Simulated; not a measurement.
# H_i (antibonding, by P) in BP (F-43m), charge +1

One charge state (+1) of a hydrogen interstitial in BP (F-43m), run in a cell of 54 host atoms with 1 H put in.

Program: an electronic-structure code. Level of theory: plane-wave PAW DFT, r2SCAN; relaxation and single points of a defect supercell at fixed charge in a uniform background. Results are calculated unless marked as measured.

### 1. The structure

The cell holds 55 atoms: 27 B, 27 P and 1 H. Cell: a = 9.623 Å, b = 9.623 Å, c = 9.623 Å, α = 60.0°, β = 60.0°, γ = 60.0°. It derives from BP (space group F-43m). Nearest the centre at fractional (0.189, 0.523, 0.523): H55 at 0.00 Å, P10 at 1.43 Å, B17 at 2.01 Å, B29 at 2.01 Å, B33 at 2.01 Å, P46 at 2.20 Å, P4 at 2.20 Å, P8 at 2.20 Å. The cell carries charge +1.

The host's dielectric constants go in as inputs: 9.31 for the electrons alone, 9.42 with the ions, computed on the host (DFPT, PBEsol, on the r2SCAN cell), and a cell off the functional's own equilibrium shifts the ionic part.

The cell's shortest repeat is 9.6 Å.

### 2. Relaxation, r2SCAN

Random displacements of about 0.05 Å break the site symmetry at the start, so that the relaxation can reach a distorted minimum if there is one. Forces are taken on a 2×2×2 shifted mesh. The cell holds 1 electron fewer than the neutral one, with a uniform background that keeps it neutral on the whole.

qp1.relax/input.yaml reads:

```yaml
crystal:
  lattice:
    - [0.0, 6.8048027, 6.8048027]
    - [6.8048027, 0.0, 6.8048027]
    - [6.8048027, 6.8048027, 0.0]
  atoms:
    - { symbol: B, position: [0.0, 0.0, 0.0] }
    - { symbol: P, position: [0.25, 0.25, 0.25] }
    - { symbol: B, position: [0.0, 0.0, 0.33333333] }
    - { symbol: P, position: [0.25, 0.25, 0.58333333] }
    - { symbol: B, position: [0.0, 0.0, 0.66666667] }
    - { symbol: P, position: [0.25, 0.25, 0.91666667] }
    - { symbol: B, position: [0.0, 0.33333333, 0.0] }
    - { symbol: P, position: [0.25, 0.58333333, 0.25] }
    - { symbol: B, position: [0.0, 0.33333333, 0.33333333] }
    - { symbol: P, position: [0.25, 0.58333333, 0.58333333] }
    - { symbol: B, position: [0.0, 0.33333333, 0.66666667] }
    - { symbol: P, position: [0.25, 0.58333333, 0.91666667] }
    - { symbol: B, position: [0.0, 0.66666667, 0.0] }
    - { symbol: P, position: [0.25, 0.91666667, 0.25] }
    - { symbol: B, position: [0.0, 0.66666667, 0.33333333] }
    - { symbol: P, position: [0.25, 0.91666667, 0.58333333] }
    - { symbol: B, position: [0.0, 0.66666667, 0.66666667] }
    - { symbol: P, position: [0.25, 0.91666667, 0.91666667] }
    - { symbol: B, position: [0.33333333, 0.0, 0.0] }
    - { symbol: P, position: [0.58333333, 0.25, 0.25] }
    - { symbol: B, position: [0.33333333, 0.0, 0.33333333] }
    - { symbol: P, position: [0.58333333, 0.25, 0.58333333] }
    - { symbol: B, position: [0.33333333, 0.0, 0.66666667] }
    - { symbol: P, position: [0.58333333, 0.25, 0.91666667] }
    - { symbol: B, position: [0.33333333, 0.33333333, 0.0] }
    - { symbol: P, position: [0.58333333, 0.58333333, 0.25] }
    - { symbol: B, position: [0.33333333, 0.33333333, 0.33333333] }
    - { symbol: P, position: [0.58333333, 0.58333333, 0.58333333] }
    - { symbol: B, position: [0.33333333, 0.33333333, 0.66666667] }
    - { symbol: P, position: [0.58333333, 0.58333333, 0.91666667] }
    - { symbol: B, position: [0.33333333, 0.66666667, 0.0] }
    - { symbol: P, position: [0.58333333, 0.91666667, 0.25] }
    - { symbol: B, position: [0.33333333, 0.66666667, 0.33333333] }
    - { symbol: P, position: [0.58333333, 0.91666667, 0.58333333] }
    - { symbol: B, position: [0.33333333, 0.66666667, 0.66666667] }
    - { symbol: P, position: [0.58333333, 0.91666667, 0.91666667] }
    - { symbol: B, position: [0.66666667, 0.0, 0.0] }
    - { symbol: P, position: [0.91666667, 0.25, 0.25] }
    - { symbol: B, position: [0.66666667, 0.0, 0.33333333] }
    - { symbol: P, position: [0.91666667, 0.25, 0.58333333] }
    - { symbol: B, position: [0.66666667, 0.0, 0.66666667] }
    - { symbol: P, position: [0.91666667, 0.25, 0.91666667] }
    - { symbol: B, position: [0.66666667, 0.33333333, 0.0] }
    - { symbol: P, position: [0.91666667, 0.58333333, 0.25] }
    - { symbol: B, position: [0.66666667, 0.33333333, 0.33333333] }
    - { symbol: P, position: [0.91666667, 0.58333333, 0.58333333] }
    - { symbol: B, position: [0.66666667, 0.33333333, 0.66666667] }
    - { symbol: P, position: [0.91666667, 0.58333333, 0.91666667] }
    - { symbol: B, position: [0.66666667, 0.66666667, 0.0] }
    - { symbol: P, position: [0.91666667, 0.91666667, 0.25] }
    - { symbol: B, position: [0.66666667, 0.66666667, 0.33333333] }
    - { symbol: P, position: [0.91666667, 0.91666667, 0.58333333] }
    - { symbol: B, position: [0.66666667, 0.66666667, 0.66666667] }
    - { symbol: P, position: [0.91666667, 0.91666667, 0.91666667] }
    - { symbol: H, position: [0.189277, 0.522611, 0.522611] }
  host:
    repeats: [3, 3, 3]
    atoms:
      - { symbol: B, position: [0.0, 0.0, 0.0] }
      - { symbol: P, position: [0.75, 0.75, 0.75] }
total_charge: 1
basis:
  ecutwfc: 500
  xc_grid: 2
hamiltonian:
  xc: r2scan
kpoints:
  mp_grid: { grid: [2, 2, 2], shift: [0.5, 0.5, 0.5] }
scf:
  occupations: { method: fixed }
  max_iter: 60
output:
  forces: true
  charged_corrections:
    epsilon: 9.31
    static_epsilon: 9.42
    defect_position: [0.189277, 0.522611, 0.522611]
relax:
  f_tol: 0.02
  max_steps: 80
  random_displacement: { amplitude: 0.05, seed: 8338 }
checkpoint:
  write: "../qp1.relax.run"
  compress: false
  write_wavefunctions: true
  write_every: 100000
```

On the command line:

```sh
> dft run input.yaml --threads 4 --pin off --max-ram 7536MiB --backend cpu --events-out ev --progress --plain --runs-dir out
```

Numbers of over 12 decimals in the logs are rounded to 6 here.

The program printed:

```text
[... repeated set-up lines and file paths are left out, and long positions are rounded to six places ...]
Engine: dft, aarch64-unknown-linux-gnu
Pseudopotentials: kind: paw
Pseudopotential: B, paw, valence charge 3, recommended cutoff 500 eV (meta_gga), B.paw
Pseudopotential: P, paw, valence charge 5, recommended cutoff 500 eV (meta_gga), P.paw
Pseudopotential: H, paw, valence charge 1, recommended cutoff 500 eV (meta_gga), H.paw
Functional definition: r2SCAN
  parameter k0 = 0.174
  parameter k1 = 0.065
  parameter a1 = 4.9479
  exchange = r2scan_x(k0 = k0, k1 = k1, a1 = a1)
  correlation = r2scan_c
Crystal: 55 atoms, lattice volume = 630.197 Å³
Basis set: ecut = 500 eV, 16049 PW (Γ), exchange–correlation on 144×144×144 points (8 copies of the dense FFT grid, shifted against one another)
Bands: 163, of which v1, the nominal top of the filled ones, is band 108 counted from 1 (107 counted from 0)
Symmetry: 1 space group operations
k-points: 4 of 8 (time reversal used)
Non-local potential: B, projectors of the file, l = 0: 2, l = 1: 2, l = 2: 1
Non-local potential: P, projectors of the file, l = 0: 2, l = 1: 2, l = 2: 2
Non-local potential: H, projectors of the file, l = 0: 2, l = 1: 1
PAW form: soft (Blöchl's): semilocal exchange-correlation on the pseudo side does not see the compensation charge
PAW frozen core: B, regenerated for the run's functional (the file was generated under x = pbe(κ = 0.804, μ = 0.219515), c = pbe(β = 0.066725))
PAW frozen core: P, regenerated for the run's functional (the file was generated under x = pbe(κ = 0.804, μ = 0.219515), c = pbe(β = 0.066725))
PAW one-centre angular grid: B, 302 points (default); XC on 160 Gauss nodes
PAW one-centre angular grid: P, 302 points (default); XC on 160 Gauss nodes
PAW one-centre angular grid: H, 302 points (default); XC on 160 Gauss nodes
Initial density: superposition of atomic densities (neutral atoms scaled as one to the charged cell's electrons: chi_scale 0, normalization atom), corrected by the library's trained network
Initial wavefunctions: pseudopotential atomic-orbital guess
Functional: x = r2scan, c = r2scan; τ floored in thin density (d = 2e-4 eV/Å³)
SCF iter   1: F=—  HF=-24770.388762 eV  |F-HF|=—  |Δ(HF+E_count)|=         —  Δρ=5.54e-3  dr2=2.20e-1  dr2_τ=3.49e0  ethr=1.77e-3  ⟨swp⟩=5.0  Hψ=2319  notcnv=0  defer=208
preconditioner: auto → Resta (q_TF=auto, 2.282 Å⁻¹)  ε∞=4.6  [insulator: Δε(μ)=0.034 eV  Ē_g=11.482 eV  n_scr=136 (ndim 8)  ℏωp=21.7 eV  f_vac=0.000  ε∞_Penn≈4.6]
SCF iter   2: F=—  HF=-24771.311266 eV  |F-HF|=—  |Δ(HF+E_count)|=   9.23e-1  Δρ=3.51e-3  dr2=6.52e-2  dr2_τ=1.93e-3  ethr=1.02e-4  ⟨swp⟩=3.0  Hψ=1133  notcnv=0  defer=212
SCF iter   3: F=—  HF=-24771.304985 eV  |F-HF|=—  |Δ(HF+E_count)|=   6.28e-3  Δρ=1.79e-3  dr2=1.03e-2  dr2_τ=3.25e-4  ethr=3.02e-5  ⟨swp⟩=3.0  Hψ=678  notcnv=0  defer=212
SCF iter   4: F=—  HF=-24771.305751 eV  |F-HF|=—  |Δ(HF+E_count)|=   7.66e-4  Δρ=5.32e-4  dr2=2.08e-3  dr2_τ=5.74e-5  ethr=4.79e-6  ⟨swp⟩=3.0  Hψ=873  notcnv=0  defer=212
SCF iter   5: F=—  HF=-24771.305357 eV  |F-HF|=—  |Δ(HF+E_count)|=   3.94e-4  Δρ=1.61e-4  dr2=3.67e-4  dr2_τ=6.10e-6  ethr=9.61e-7  ⟨swp⟩=1.5  Hψ=689  notcnv=0  defer=212
SCF iter   6: F=-24771.305311 eV  HF=-24771.305311 eV  |F-HF|=5.83e-7  |Δ(HF+E_count)|=   4.52e-5  Δρ=2.47e-5  dr2=3.66e-6  dr2_τ=2.38e-7  ethr=4.63e-9  ⟨swp⟩=4.0  Hψ=2295  notcnv=0
SCF 1 converged in 6 iterations: F = -24771.305311 eV  dr2 = 3.66e-6
  greatest PAW one-centre occupation: 0.775 electrons in one spin orbital (limit 2), on the P atom at site 45 (counted from 0), in its partial waves of l = 0
relax step   1: F+E_penalty+E_count = -24771.30531090 eV  Δ(F+E_penalty+E_count) = +0.000e0 eV  max|allowed force component| = 1.738e0 eV/Å  Δτ_max = 0.0000 Å  (6 SCF iters, dr2 threshold 1.00e-5 eV, accepted)
[... the SCF cycles and remarks between the steps are left out from here to the last step ...]
relax step   2: F+E_penalty+E_count = -24772.38439425 eV  Δ(F+E_penalty+E_count) = -1.079e0 eV  max|allowed force component| = 9.324e-1 eV/Å  Δτ_max = 0.0690 Å  (7 SCF iters, dr2 threshold 1.00e-4 eV, accepted)
relax step   3: F+E_penalty+E_count = -24772.76756758 eV  Δ(F+E_penalty+E_count) = -3.832e-1 eV  max|allowed force component| = 6.637e-1 eV/Å  Δτ_max = 0.2000 Å  (5 SCF iters, dr2 threshold 5.43e-5 eV, accepted)
relax step   4: F+E_penalty+E_count = -24772.97851908 eV  Δ(F+E_penalty+E_count) = -2.110e-1 eV  max|allowed force component| = 1.050e0 eV/Å  Δτ_max = 0.1960 Å  (5 SCF iters, dr2 threshold 1.00e-4 eV, accepted)
relax step   5: F+E_penalty+E_count = -24773.23369017 eV  Δ(F+E_penalty+E_count) = -2.552e-1 eV  max|allowed force component| = 1.315e0 eV/Å  Δτ_max = 0.1950 Å  (4 SCF iters, dr2 threshold 1.00e-4 eV, accepted)
relax step   6: F+E_penalty+E_count = -24773.54040491 eV  Δ(F+E_penalty+E_count) = -3.067e-1 eV  max|allowed force component| = 1.301e0 eV/Å  Δτ_max = 0.1951 Å  (4 SCF iters, dr2 threshold 1.00e-4 eV, accepted)
relax step   7: F+E_penalty+E_count = -24773.75017204 eV  Δ(F+E_penalty+E_count) = -2.098e-1 eV  max|allowed force component| = 1.341e0 eV/Å  Δτ_max = 0.1951 Å  (4 SCF iters, dr2 threshold 1.00e-4 eV, accepted)
relax step   8: F+E_penalty+E_count = -24773.82250284 eV  Δ(F+E_penalty+E_count) = -7.233e-2 eV  max|allowed force component| = 4.222e-1 eV/Å  Δτ_max = 0.0905 Å  (4 SCF iters, dr2 threshold 1.00e-4 eV, accepted)
relax step   9: F+E_penalty+E_count = -24773.85231233 eV  Δ(F+E_penalty+E_count) = -2.981e-2 eV  max|allowed force component| = 7.894e-1 eV/Å  Δτ_max = 0.1814 Å  (5 SCF iters, dr2 threshold 1.77e-5 eV, accepted)
relax step  10: F+E_penalty+E_count = -24773.92300028 eV  Δ(F+E_penalty+E_count) = -7.069e-2 eV  max|allowed force component| = 3.511e-1 eV/Å  Δτ_max = 0.0654 Å  (4 SCF iters, dr2 threshold 6.18e-5 eV, accepted)
relax step  11: F+E_penalty+E_count = -24773.95819449 eV  Δ(F+E_penalty+E_count) = -3.519e-2 eV  max|allowed force component| = 2.530e-1 eV/Å  Δτ_max = 0.1662 Å  (4 SCF iters, dr2 threshold 2.44e-5 eV, accepted)
relax step  12: F+E_penalty+E_count = -24773.96339325 eV  Δ(F+E_penalty+E_count) = -5.199e-3 eV  max|allowed force component| = 4.535e-2 eV/Å  Δτ_max = 0.0835 Å  (4 SCF iters, dr2 threshold 1.27e-5 eV, accepted)
SCF iter   1: F=—  HF=-24773.963841 eV  |F-HF|=—  |Δ(HF+E_count)|=         —  Δρ=6.29e-4  dr2=1.38e-3  dr2_τ=2.92e-4  ethr=6.53e-6  ⟨swp⟩=6.0  Hψ=1306  notcnv=0  defer=212
SCF iter   2: F=—  HF=-24773.964079 eV  |F-HF|=—  |Δ(HF+E_count)|=   2.38e-4  Δρ=3.52e-4  dr2=3.97e-4  dr2_τ=7.99e-6  ethr=6.38e-7  ⟨swp⟩=2.0  Hψ=927  notcnv=0  defer=212
SCF iter   3: F=—  HF=-24773.964105 eV  |F-HF|=—  |Δ(HF+E_count)|=   2.57e-5  Δρ=2.95e-5  dr2=4.08e-6  dr2_τ=3.01e-7  ethr=1.84e-7  ⟨swp⟩=2.0  Hψ=777  notcnv=0  defer=212
SCF iter   4: F=—  HF=-24773.963879 eV  |F-HF|=—  |Δ(HF+E_count)|=   2.26e-4  Δρ=7.96e-6  dr2=2.97e-7  dr2_τ=1.37e-8  ethr=1.89e-9  ⟨swp⟩=2.0  Hψ=791  notcnv=0  defer=209
SCF iter   5: F=-24773.963879 eV  HF=-24773.963879 eV  |F-HF|=4.37e-9  |Δ(HF+E_count)|=   2.30e-7  Δρ=1.24e-6  dr2=1.30e-8  dr2_τ=1.13e-9  ethr=4.63e-11  ⟨swp⟩=5.0  Hψ=1973  notcnv=0
SCF 13 converged in 5 iterations: F = -24773.963879 eV  dr2 = 1.30e-8
relax step  13: F+E_penalty+E_count = -24773.96387903 eV  Δ(F+E_penalty+E_count) = -4.858e-4 eV  max|allowed force component| = 1.578e-2 eV/Å  Δτ_max = 0.0279 Å  (5 SCF iters, accepted)
NSCF: frozen V_eff on 4 k-points
the band table was solved once a step of the walk had ended and its energy, with any forces and stress, was formed, with the checks that follow a solve (3768 applications of the Hamiltonian). They found nothing against the state; [...]
iter 1 solved again at ethr=6.05e-12 eV; its pass at ethr=3.10e-3 eV (dr2=1.31e-8 eV) is discarded
SCF iter   1: F=—  HF=-24773.963879 eV  |F-HF|=—  |Δ(HF+E_count)|=         —  Δρ=1.24e-6  dr2=1.31e-8  dr2_τ=1.13e-9  ethr=6.05e-12  ⟨swp⟩=1.0  Hψ=1820  notcnv=0
SCF iter   2: F=-24773.963879 eV  HF=-24773.963879 eV  |F-HF|=1.02e-9  |Δ(HF+E_count)|=  2.22e-10  Δρ=6.38e-7  dr2=2.09e-9  dr2_τ=9.28e-11  ethr=6.05e-12  ⟨swp⟩=3.0  Hψ=1424  notcnv=0
SCF 14 converged in 2 iterations: F = -24773.963879 eV  dr2 = 2.09e-9
NSCF: frozen V_eff on 4 k-points
the band table was solved once a step of the walk had ended and its energy, with any forces and stress, was formed, with the checks that follow a solve (2418 applications of the Hamiltonian). They found nothing against the state; [...]
SCF converged after 2 iterations
Free energy (F): -24773.963879 eV
Harris-Foulkes:  -24773.963879 eV  (|F-HF|=1.02e-9)
Internal energy: -24773.963879 eV  (E = F + TS)
E sigma→0 (E₀):  -24773.963879 eV
Fermi energy:    9.003168 eV
--- Per-component energies (eV) ---
  E_band       = 512.258671
  E_kinetic    = 3283.917692
  E_local      = -1816.630455  (includes V_loc(G=0)·N_el)
  E_nonlocal   = 1192.669944
  E_hartree    = 463.414551
  E_xc         = -2460.357381
  E_vxc        = -2920.602514  (∫ρ·V_xc dr)
  E_paw        = -17707.719102  (= ΣΔE_a)
  E_vpaw       = -287.258956  (= ΣTr[D̂ρ^β])
  E_aug_tail   = -0.000510  (compensation charges beyond the density's cutoff)
  E_vtau       = 133.334346  (kinetic-family band-sum trace: ∫τ·v_τ [+ j·A + Jᵃ·Aᵃ] dr)
  E_ewald      = -7726.307943
  E_core_change = -2.950674  (= ΣΔE_core)
  E_smearing   = -0.000000  (= −TS)
  E_closure    = 0.000000  (closes the sum)
  E_deformation_potential = 16.307025  (in the stress; not in F)
  Σ components = -24773.963879   (vs F -24773.963879, Δ=0.00e0)
--- Forces (eV/Å), atoms counted from 1 ---
  atom   1  B     -0.00057385     0.00109808     0.00013791
  atom   2  P     -0.00076627     0.00068101     0.00001065
  [... 1 atom left out ...]
  atom   4  P     -0.00170288    -0.00121032     0.00407830
  [... 3 atoms left out ...]
  atom   8  P      0.00311683     0.00090971    -0.00080697
  [... 1 atom left out ...]
  atom  10  P      0.00694663     0.00188581     0.00577216
  atom  11  B     -0.00018573    -0.00075299    -0.00036860
  [... 3 atoms left out ...]
  atom  15  B     -0.00340232    -0.00057053     0.00128414
  [... 1 atom left out ...]
  atom  17  B     -0.00487824    -0.01298350    -0.01329049
  [... 11 atoms left out ...]
  atom  29  B     -0.00556060     0.00329354    -0.00191046
  [... 3 atoms left out ...]
  atom  33  B     -0.00175782    -0.00058456     0.00250145
  [... 12 atoms left out ...]
  atom  46  P     -0.00812998     0.00403566     0.00253431
  [... 8 atoms left out ...]
  atom  55  H      0.01020931    -0.01276420    -0.01577721
  max |Σ_I F_I| component: 3.42e-3 eV/Å
--- Charged-cell corrections in eV (Makov–Payne, q = +1.000 e, ε = 9.420) ---
  F (periodic)     = -24773.963879  (uncorrected; the corrections below are reported, never added to it)
  E_corr1          = +0.257485  (monopole, q²α_M/2εL)
  F Makov-Payne    = -24773.706394  (F + E_corr1; no measured alignment; for a localised charge, not one spread in a band: unchecked)
  no potential alignment in this run, which stands beside a crystal: run the host's input off dft write-host-input, and read the two finished runs by dft place-levels (neither reads a slab, a wire or a sheet, whose cell leaves a vacuum)
--- Band table (eV) ---
  k-point 0: bands = ["-6.9968", "-5.9870", "-5.5009", "-5.2805", [... 155 left out ...] "15.6274", "15.7377", "15.7478", "16.6519"]
  k-point 1: bands = ["-6.7049", "-6.2666", "-5.9323", "-5.6058", [... 155 left out ...] "15.6777", "15.7380", "15.8564", "15.8706"]
  [... further k-points left out ...]
--- Relaxed structure (13 steps of the walk, 13 accepted, 0 SCFs on fresh bases) ---
  F+E_penalty+E_count = -24773.96387903 eV   max|allowed force component| = 1.578e-2 eV/Å
  atoms:
    - { symbol: B, position: [0.002245, -0.000857, -0.002076] }
    - { symbol: P, position: [0.253042, 0.248971, 0.247710] }
    [... 1 atom left out ...]
    - { symbol: P, position: [0.252123, 0.250577, 0.580194] }
    [... 3 atoms left out ...]
    - { symbol: P, position: [0.252441, 0.581409, 0.249164] }
    [... 1 atom left out ...]
    - { symbol: P, position: [0.289852, 0.570025, 0.568868] }
    - { symbol: B, position: [0.001405, 0.333227, 0.665451] }
    [... 3 atoms left out ...]
    - { symbol: B, position: [0.001556, 0.666664, 0.331938] }
    [... 1 atom left out ...]
    - { symbol: B, position: [-0.032443, 0.677497, 0.675998] }
    [... 11 atoms left out ...]
    - { symbol: B, position: [0.342568, 0.326259, 0.664545] }
    [... 3 atoms left out ...]
    - { symbol: B, position: [0.343637, 0.665453, 0.324531] }
    [... 12 atoms left out ...]
    - { symbol: P, position: [0.907777, 0.583080, 0.581841] }
    [... 8 atoms left out ...]
    - { symbol: H, position: [0.114667, 0.600771, 0.588956] }
```

Run time: 4.8 min. Hardware: 4 threads of Arm Neoverse V1, shared host; peak memory 3 GiB; 19 min of CPU time.

Relaxation path:

```csv
step,energy less that of the first step (eV),largest force component (eV/Å)
1,0.0000,1.7384
2,-1.0791,0.9324
3,-1.4623,0.6637
4,-1.6732,1.0495
5,-1.9284,1.3150
6,-2.2351,1.3014
7,-2.4449,1.3407
8,-2.5172,0.4222
9,-2.5470,0.7894
10,-2.6177,0.3511
11,-2.6529,0.2530
12,-2.6581,0.0454
13,-2.6586,0.0158
```

The atoms that moved most (Å, from the sites as typed, ahead of the random displacement, the mean shift of all atoms taken out):

| atom | dx | dy | dz | length |
| --- | --- | --- | --- | --- |
| H55 | 0.988 | -0.057 | 0.013 | 0.990 |
| P10 | -0.185 | 0.172 | 0.170 | 0.304 |
| B17 | 0.142 | -0.158 | -0.158 | 0.265 |
| P46 | -0.007 | -0.071 | -0.073 | 0.103 |
| B33 | -0.064 | 0.009 | 0.051 | 0.082 |
| B29 | -0.058 | 0.048 | 0.004 | 0.075 |
| P26 | -0.053 | 0.016 | 0.030 | 0.063 |
| B53 | 0.012 | -0.041 | -0.042 | 0.060 |

The largest force component ends at 0.0158 eV/Å, within the tolerance of 0.02 eV/Å. The energy fell by 2.66 eV, counted from the randomly displaced start.

Neighbours of H55 at the end:

| atom | distance (Å) |
| --- | --- |
| B17 | 1.280 |
| P10 | 1.483 |
| P46 | 2.118 |
| B33 | 2.429 |
| B29 | 2.490 |
| P52 | 2.672 |
| P48 | 2.728 |
| B15 | 2.853 |
| B11 | 2.910 |

Among the atoms that came to bonding distance: B17–H55 1.28 Å (from 2.01).

(Continued in part 2 of 2.)

[Logs are printed without paths, hosts, clocks, repeated set-up lines and the standing remarks that a program may print on its own settings, such as how far it seeks lower states.]

[Hosts, paths, dates, database ids (printed as entryN), source tags and the programs' standing remarks are cut or masked in the printed files.]

[A defect's name tells the site on which it was built; relaxed atoms can leave that site.]

[For some hosts the program warned that the k-mesh of the response run may be too coarse for force constants and the static dielectric constant; such warnings are not shown here.]
